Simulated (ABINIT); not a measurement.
Related calculations, starting from MgO (Periclase).

The database entry behind the starting cell differs from later determinations by our own check (about 0.1 % long), so it need not match the best structure at ambient conditions.

The structure is cubic, space group Fm-3m (No. 225). Conventional cell: a = 4.217 Å, b = 4.217 Å, c = 4.217 Å, α = 90.00°, β = 90.00°, γ = 90.00°. Nearest to Mg lie 6 O at 2.11 Å. Nearest to O lie 6 Mg at 2.11 Å. Farther neighbours and most contacts between anions are not listed.

```
Mg O
1.0
     0.00000    2.10850    2.10850
     2.10850    0.00000    2.10850
     2.10850    2.10850    0.00000
Mg O
1 1
Direct
  0.00000 0.00000 0.00000
  0.50000 0.50000 0.50000
```

The cell and positions come from the Crystallography Open Database and are kept as given unless a step says otherwise.

Binding of the lowest exciton below the direct gap on several meshes. The term is the screened Coulomb energy of one cell of the mesh. Program: ABINIT 10.8.3.

```tsv
run	mesh cell's Coulomb term (eV)	binding (eV)
12×12×12	0.4012	0.484
10×10×10	0.4814	0.552
6×6×6	0.8023	0.858
```

Q: Fit the values against the mesh cell's Coulomb term by a straight line and predict the withheld run, 8×8×8 (mesh cell's Coulomb term = 0.6017). How good is the prediction?

Least squares: the means are x = 0.5616 and y = 0.631 eV; Σ(x − x̄)(y − ȳ) = 0.08462 and Σ(x − x̄)² = 0.09012, so the slope is 0.9389.

binding: 0.104 +0.9389 x eV, with an r.m.s. residual of 0.003 eV. It predicts 0.669 eV; the run gave 0.664 eV, a miss of −0.005 eV, 1 % of the range of the series. The prediction is good.

The binding follows the mesh's own term while the mesh is too coarse to resolve the exciton, and levels off only beyond that, so no converged binding can be read from this line.

Limits: not at the basis limit.

Measured cost of this study's runs, whether or not they are used above (ABINIT, PBE, MgO, 2 atoms, cutoff 38 Ha), all on 8 MPI ranks of Arm Neoverse N1, shared host:

| run | k-mesh | bands | empty bands | screening cutoff | wall time |
| --- | --- | --- | --- | --- | --- |
| SCF | 8×8×8 | – | – | – | 4.8 s |
| states at fixed density | 6×6×6 | 58 | – | – | 10 s |
| BSE | 6×6×6 | 9 | 1 | 3 Ha | 6.2 s |
| states at fixed density | 8×8×8 | 20 | – | – | 3.7 s |
| BSE | 8×8×8 | 9 | 1 | 3 Ha | 37 s |
| states at fixed density | 10×10×10 | 20 | – | – | 4.5 s |
| BSE | 10×10×10 | 9 | 1 | 3 Ha | 3.5 min |
| states at fixed density | 12×12×12 | 20 | – | – | 6.5 s |
| BSE | 12×12×12 | 9 | 1 | 3 Ha | 16 min |

Each time is that of one step. Some steps read the files of earlier runs, which need not all be listed here.

[Paths, hosts, dates, memory and timing lines, banners, echoed tables and standing remarks are left out of the program output.]

[Logs are printed without paths, hosts, clocks, repeated set-up lines and the standing remarks that a program may print on its own settings, such as how far it seeks lower states.]

[Runs of the session that timed out or met a known fault of the program may be left out.]

[Hosts, paths, dates, database ids (printed as entryN), source tags and the programs' standing remarks are cut or masked in the printed files.]

[G0W0 gaps are taken among the corrected bands and points alone; a level outside them can change the order at an edge.]

[Where the unnamed code stands beside ABINIT at settings called matched, ABINIT's density can come from a denser mesh and the files from another edition; pairs whose starting gaps differed by over 0.03 eV were left out, so agreement reads better than it is.]
